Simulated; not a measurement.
# The interstitial F_i (void) in GaN (F-43m) at charge 0, part 2 of 2

One charge state (0) of a interstitial in GaN (F-43m), run in a cell of 54 host atoms with 1 F put in.

Plane-wave PAW DFT, r2SCAN; relaxation and single points of a defect supercell.

So far: The structure; Geometry, r2SCAN.

### 3. Levels and charges at this geometry

Level of this step: plane-wave PAW DFT, r2SCAN; single point of a neutral defect supercell on the structure relaxed with r2SCAN; PAW set soft_1.

This run also reports how far each state near the gap is spread, and the spin density at the nuclei.

File q0_M1.point/input.yaml:

```yaml
crystal:
  checkpoint: "../q0_M1.relax.run"
  host: checkpoint
basis:
  ecutwfc: 500
  xc_grid: 2
hamiltonian:
  xc: r2scan
  pseudopotentials: { kind: paw, paw: { folder: soft_1 } }
kpoints:
  mp_grid: { grid: [2, 2, 2], shift: [0.5, 0.5, 0.5] }
magnetization:
  spin_polarized: true
  initial_magnetization: 1
  spin_locking: { lock_magnetization: hard }
scf:
  occupations: { method: fixed }
  max_iter: 80
output:
  forces: true
  eigenvalues: true
  charged_corrections:
    epsilon: 6.0
    static_epsilon: 10.56
    defect_position: [0.25, 0.25, 0.916667]
  eigenstates: { localisation: true }
  populations: true
  efg: {}
  band_densities: [{ bands: [v1, v1] }, { bands: [c1, c1] }]
  write_density: true
  write_potential: true
  volumetric_format: npy
checkpoint:
  read: "../q0_M1.relax.run"
  write: "../q0_M1.point.run"
  compress: false
  write_wavefunctions: false
  write_every: 100000
```

Launch:

```sh
$ dft run input.yaml --threads 4 --pin off --max-ram 7536MiB --backend cpu --events-out ev --progress --plain --runs-dir out
```

Numbers of over 12 decimals in the logs are rounded to 6 here.

The program printed:

```text
[...]
crystal.checkpoint: the structure is that of <dir>, a `relax` run, at its step 7: its result, under r2scan at a charge of 0 e; 55 atoms read, 0 with a starting moment; crystal.structure_sha256 for this input is
[...]
Crystal: 55 atoms, lattice volume = 614.353 Å³
Basis set: ecut = 500 eV, 15593 PW (Γ), exchange–correlation on 144×144×144 points (8 copies of the dense FFT grid, shifted against one another)
Bands: 302, of which v1, the nominal top of the filled ones, is band 247 counted from 1 (246 counted from 0)
Symmetry: 1 space group operations
[...]
k-points: 4 of 8 (time reversal used)
[...]
Stability of the state it starts from, as read at its close in the collinear treatment: not read, because the mixer in use, unlike msr1, does not test its closes by its own steps (another_mixer); its run was given moments
Starting moments: Σ|m| = 1 μB on 55 of 55 sites; this step starts from the density that it was given
[...]
SCF iter   1: F=—  HF=-113567.463323 eV  |F-HF|=—  |Δ(HF+E_count)|=         —  Δρ=1.09e-6 (↑1.09e-6 ↓1.08e-6)  dr2=3.02e-8  dr2_τ=1.11e-10  dr2_m=2.05e-11  M=1.000 μB ∫|m|=1.232 μB  β_m=1.20  ethr=1.94e-11  ⟨swp⟩=3.0  Hψ=5966  notcnv=0
[...]
SCF iter   2: F=-113567.463323 eV  HF=-113567.463323 eV  |F-HF|=1.51e-9  |Δ(HF+E_count)|=   1.46e-9  Δρ=8.42e-7 (↑8.39e-7 ↓8.42e-7)  dr2=1.86e-8  dr2_τ=6.85e-11  dr2_m=6.76e-12  M=1.000 μB ∫|m|=1.232 μB  ethr=6.12e-12  ⟨swp⟩=5.0  Hψ=10329  notcnv=0
SCF 1 converged in 2 iterations: F = -113567.463323 eV  dr2 = 1.86e-8
[...]
this state was not tested for a lower state beside it, because the mixer in use, unlike msr1, does not test its closes by its own steps (another_mixer; see scf.mixing.algorithm and scf.lower_state_search)
SCF converged after 2 iterations
Magnetization: 1.0000 μB (247.0000 up, 246.0000 down)
Absolute magnetization: 1.2323 μB (∫|ρ↑−ρ↓|, with the PAW one-centre terms)
[...]
Per-site moments (μB) at R_I (Å): [(0.00150001, 0.782034), (0.052117, 0.782034), (0.00209541, 0.784174), [... 52 left out ...]
Free energy (F): -113567.463323 eV
[...]
Internal energy: -113567.463323 eV  (E = F + TS)
E sigma→0 (E₀):  -113567.463323 eV
Fermi energy:    9.571330 (↑ 9.485269, ↓ 9.571330) eV
[...]
--- Forces (eV/Å), atoms counted from 1 ---
  atom   1  Ga     0.00104933     0.00022701     0.00056786
  atom   2  N     -0.00014054    -0.00024054    -0.00149852
  [... 4 atoms left out ...]
  atom   7  Ga     0.00137684    -0.00006445    -0.00015821
  atom   8  N      0.00144456    -0.00059122    -0.00084746
  [... 3 atoms left out ...]
  atom  12  N      0.00002252    -0.00106709    -0.00029984
  [... 6 atoms left out ...]
  atom  19  Ga     0.00045689     0.00030250     0.00028189
  atom  20  N     -0.00068428     0.00076742    -0.00052085
  [... 4 atoms left out ...]
  atom  25  Ga     0.00139790     0.00129995     0.00187989
  [... 3 atoms left out ...]
  atom  29  Ga     0.00031029     0.00018137     0.00088566
  atom  30  N     -0.00018045    -0.00080506     0.00103104
  [... 24 atoms left out ...]
  atom  55  F      0.00017611     0.00064194     0.00003078
  max |Σ_I F_I| component: 6.28e-3 eV/Å
--- PAW observables at the nuclei: V_zz in 10²¹ V/m², potentials from the cell's mean, atoms counted from 1 ---
  [... 2 lines on atoms farther from the defect left out ...]
  atom   2  N  V_zz =    -2.041496   η = 0.1670   by run symmetry: allowed
            electrostatic potential = -518.345279 V   contact ρ = 1412.684202 e/Å³   contact ρ_s (e/Å³): all electrons +0.054906, valence +0.131605
  [... 8 lines on atoms farther from the defect left out ...]
  atom   7  Ga V_zz =    -2.450893   η = 0.4144   by run symmetry: allowed
[...]
atom   8  N  V_zz =    -2.032918   η = 0.2266   by run symmetry: allowed
[...]
atom  12  N  V_zz =    -1.826021   η = 0.1217   by run symmetry: allowed
[...]
atom  19  Ga V_zz =    -2.343627   η = 0.3568   by run symmetry: allowed
[...]
atom  20  N  V_zz =    -1.910033   η = 0.1312   by run symmetry: allowed
[...]
atom  25  Ga V_zz =    -2.709784   η = 0.2031   by run symmetry: allowed
[...]
atom  29  Ga V_zz =    -2.634325   η = 0.4773   by run symmetry: allowed
[...]
atom  30  N  V_zz =    -2.207336   η = 0.2918   by run symmetry: allowed
[...]
atom  55  F  V_zz =    -0.395283   η = 0.6102   by run symmetry: allowed
[...]
--- Band table (eV; the first three rows and the last of 8) ---
[...]
[... further k-points left out ...]
--- Löwdin populations: 55 sites ---
  site symbol       q [e]    m [muB]
     0     Ga     12.1670    -0.0071
     1      N      5.7979     0.0708
  [... 4 atoms left out ...]
     6     Ga     12.1092    -0.0070
     7      N      5.7996     0.0648
  [... 3 atoms left out ...]
    11      N      5.7955     0.0793
  [... 6 atoms left out ...]
    18     Ga     12.1092    -0.0070
    19      N      5.7984     0.0689
  [... 4 atoms left out ...]
    24     Ga     12.1095    -0.0066
  [... 3 atoms left out ...]
    28     Ga     12.1092    -0.0070
    29      N      5.8012     0.0590
  [... 24 atoms left out ...]
    54      F      7.4164     0.0094
  spilling = 0.001695 (of n_electrons = 493.000000)
--- Band densities, each state counted as filled ---
  window                                       electrons  max residual (eV)  cut levels
  bands: [v1, v1]                    1.000000 + 1.000000             6.9e-6           0
  bands: [c1, c1]                    1.000000 + 1.000000             8.3e-6           0
```

The job ended after 2 min (4 threads of Arm Neoverse V2, shared host; peak memory 4.8 GiB; 7.3 min of CPU time).

From eigenstates.tsv, first k-point; energies on the run's zero. The participation number counts the atoms that a state is spread over, of 55; bands count from 0.

| spin | band | energy (eV) | occupation | participation | largest share on | share |
| --- | --- | --- | --- | --- | --- | --- |
| down | 240 | 8.890 | 1.00 | 26.3 | N2 | 0.07 |
| down | 241 | 8.975 | 1.00 | 25.6 | N28 | 0.10 |
| down | 242 | 8.981 | 1.00 | 24.8 | N32 | 0.10 |
| down | 243 | 9.136 | 1.00 | 30.7 | N30 | 0.07 |
| down | 244 | 9.151 | 1.00 | 31.2 | N20 | 0.07 |
| down | 245 | 9.571 | 1.00 | 31.9 | N30 | 0.06 |
| down | 246 | 9.592 | 0.00 | 31.6 | N20 | 0.06 |
| down | 247 | 12.458 | 0.00 | 53.1 | N26 | 0.02 |
| down | 248 | 14.196 | 0.00 | 53.0 | Ga5 | 0.03 |
| down | 249 | 14.240 | 0.00 | 50.9 | Ga5 | 0.03 |
| down | 250 | 14.241 | 0.00 | 50.9 | Ga5 | 0.03 |
| up | 241 | 8.895 | 1.00 | 27.2 | N32 | 0.08 |
| up | 242 | 8.903 | 1.00 | 26.6 | N28 | 0.08 |
| up | 243 | 9.043 | 1.00 | 30.9 | N20 | 0.06 |
| up | 244 | 9.057 | 1.00 | 31.2 | N30 | 0.07 |
| up | 245 | 9.468 | 1.00 | 33.6 | N20 | 0.06 |
| up | 246 | 9.485 | 1.00 | 33.3 | N30 | 0.06 |
| up | 247 | 12.432 | 0.00 | 53.2 | N26 | 0.02 |
| up | 248 | 14.181 | 0.00 | 53.0 | Ga5 | 0.03 |
| up | 249 | 14.234 | 0.00 | 50.8 | Ga5 | 0.03 |
| up | 250 | 14.235 | 0.00 | 50.8 | Ga5 | 0.03 |
| up | 251 | 14.344 | 0.00 | 45.9 | Ga51 | 0.04 |

Löwdin populations of the atoms near the centre, and their excess over far atoms of the same element, which can also hold differences between inequivalent host sites (the log counts sites from 0):

| atom | distance from the centre (Å) | electrons | excess |
| --- | --- | --- | --- |
| F55 | 0.01 | 7.416 | - |
| Ga25 | 1.95 | 12.109 | -0.049 |
| Ga7 | 1.95 | 12.109 | -0.049 |
| Ga29 | 1.96 | 12.109 | -0.049 |
| Ga19 | 1.97 | 12.109 | -0.049 |
| N8 | 2.34 | 5.800 | 0.000 |
| N12 | 2.35 | 5.795 | -0.004 |
| N30 | 2.35 | 5.801 | 0.002 |

The largest moments in the atoms' spheres: N12 0.06, N24 0.06, N2 0.05, N20 0.05, N8 0.05, N30 0.04 μB.

Isotropic hyperfine couplings from the contact spin densities (Fermi contact term with core polarisation, no dipolar part), the largest:

| atom | isotope | distance from the centre (Å) | contact spin density (e/Å³) | A (MHz) |
| --- | --- | --- | --- | --- |
| Ga25 | 69Ga | 1.95 | -0.381 | -60.7 |
| Ga17 | 69Ga | 3.74 | -0.360 | -57.4 |
| Ga29 | 69Ga | 1.96 | -0.353 | -56.2 |
| Ga41 | 69Ga | 3.76 | -0.347 | -55.4 |
| Ga7 | 69Ga | 1.95 | -0.335 | -53.4 |
| Ga3 | 69Ga | 3.74 | -0.327 | -52.1 |
| Ga19 | 69Ga | 1.97 | -0.323 | -51.6 |
| Ga11 | 69Ga | 3.75 | -0.300 | -47.9 |
| Ga23 | 69Ga | 3.75 | -0.299 | -47.6 |
| Ga1 | 69Ga | 3.75 | -0.296 | -47.2 |

Spin density in the ac plane at fractional y = 0.250, through the centre, with atoms of F within 0.45 Å of it.

Ten even steps from '0' (-0.16 × 1e-2 e/Å³) to '9' (1.95 × 1e-2 e/Å³), each cell a mean:
```
000013310000000000000000000
000003951000000000000000000
000000185100000000000000000
000000012100000000000000000
000110000000000000000000000
000000000000000000000000000
000000000000000000000000000
000000000000000000000000000
000000000000000000000000000
000000000000000000000000000
000000000000000000000000000
000000000000000000000000000
000000000000000000000000000
000000000000000000000000000
000000000000000000000000000
000000000000000000000000000
000000000000000000000000000
000000000000000000000000000
000000000000000000000000000
000000000000000000000000000
000000000000000000000000000
000000000000000000000000000
000000000000000000000000000
000001000000000000000000000
```
Columns run along a (9.5 Å), rows up along c (9.5 Å). Atoms in or near the plane, at fractional coordinates: F at (0.25, 0.92).

Electrostatic potential energy in the ac plane at fractional y = 0.250, through the centre, with atoms of F within 0.45 Å of it. With pseudopotentials it is smooth inside the atoms' cores, unlike the true potential.

Ten even steps from '0' (-1 eV) to '9' (14 eV), each cell a mean:
```
100230003110268885110268885
643550000643578888643578888
888883000488888888888888888
899999500699999888899999888
579999864579999864579999864
026999730026899730026899730
531699730531699830531689731
461379851461279861461278851
110268885110268885110168875
643578888643578888643578888
888888888888888888888888888
899999888899999888899999877
579999864579999864579999854
026899730026899730026899730
531699731631699731531689731
461278851461278851461278861
100268885110268875110268885
644578888643578888643578888
888889888888888888888888888
899999888899999887899999888
579999864579999864579999864
026899730026999730026999730
531689731531699731631699731
461275551461278851461278851
```
Columns run along a (9.5 Å; values clipped at the 3rd and 97th percentile), rows up along c (9.5 Å). Atoms in or near the plane, at fractional coordinates: F at (0.25, 0.92).

Valence density in the ac plane at fractional y = 0.250, through the centre, with atoms of F within 0.45 Å of it. It is the smooth field of the valence electrons, not physical close to the nuclei.

Ten steps, logarithmic in the rise over the least value, from '_' (0 e/Å³) to '@' (11 e/Å³), each cell a mean:
```
::------==##%%**==------::..______..------::..______..
....::::==##@@@@##--::::....________..::::....________
____....::++%%@@%%==......______________....__________
__________::==****==::____________________..__________
....________..::--::..________........................
--::....____..::----::..______..::----::....__....::--
====::..____..::--====::..____..::--====--..____..::--
==++--::..____..--==++==::..____..--==++==::..____..--
------::..______..------::..______..::----::..______..
..::::....________..::::....________..::::....________
____....______________....______________....__________
______..________________..________________..__________
......................................................
--::....__....::----::....__....::----::....__....::--
++==--..____..::--++==--..____..::--++==--..____..::--
==++==::..____..--==++==::..____..--==++==::..____..--
::----::..______..------::..______..------::..______..
....::....________..::::....________..::::....________
____....______________....______________....__________
________________________..________________..__________
....________..........................................
--::..______..::----::....__....::----::....__....::--
++==::........::--++==--..____..::--++==--..____..::--
==++--::--====----==++==::..____..--==++==::..____..--
```
Columns run along a (9.5 Å), rows up along c (9.5 Å). Atoms in or near the plane, at fractional coordinates: F at (0.25, 0.92).

From the caveats of place-levels on the r2SCAN run of this state at a 2×2×2 shifted mesh, each cut to its opening words:

- charge 0 (1 μB): filled levels lie above empty ones at the fixed electron count
- charge 0 (1 μB): flagged: stability check not made

### 4. What came out

```
charge                                                                 : 0
total moment                                                           : 1.00 μB, locked in the input
energy gained in the first finished relaxation of this state as set up : 1.98 eV, from the start as set up
largest displacement from the places given at the start                : 0.11 Å
neighbours of F55                                                      : Ga 1.96, Ga 1.96, Ga 1.96, Ga 1.96, N 2.35, N 2.35, N 2.36, N 2.36, N 2.36, N 2.36 Å
states at the filling edge                                             : highest filled above lowest empty
largest moment in an atom's sphere                                     : 0.06 μB on N12; 1 other comes within a tenth of that
```

**Reading.** At charge 0 the cell relaxes by 1.98 eV from its start (a figure that depends in part on that start) in its first finished relaxation; after the last one (r2SCAN) atoms stand up to 0.11 Å from the places given at the start. place-levels (r2SCAN) holds charge 0 at 1 μB, and puts (0/−1) at 0.07 eV above the valence top, with a gap of 2.17 eV. The energy fell by 1.976 eV from the randomly displaced start; against the sites as typed, N2 ends farthest off, by 0.11 Å, once the mean shift is taken out. Under r2SCAN at a 2×2×2 shifted mesh, the highest filled level lies above the lowest empty one, over k-points or spin channels, which fixed occupations don't describe. Under r2SCAN the spin or a carrier reads as spread out; as far as it is, those hyperfine couplings shrink as the cell grows and aren't those of a centre alone. Keep in mind: r2SCAN makes the gap too small and tends to spread out bound carriers.

[Logs are printed without paths, hosts, clocks, repeated set-up lines and the standing remarks that a program may print on its own settings, such as how far it seeks lower states.]

[Hosts, paths, dates, database ids (printed as entryN), source tags and the programs' standing remarks are cut or masked in the printed files.]

[A defect's name tells the site on which it was built; relaxed atoms can leave that site.]

[For some hosts the program warned that the k-mesh of the response run may be too coarse for force constants and the static dielectric constant; such warnings are not shown here.]
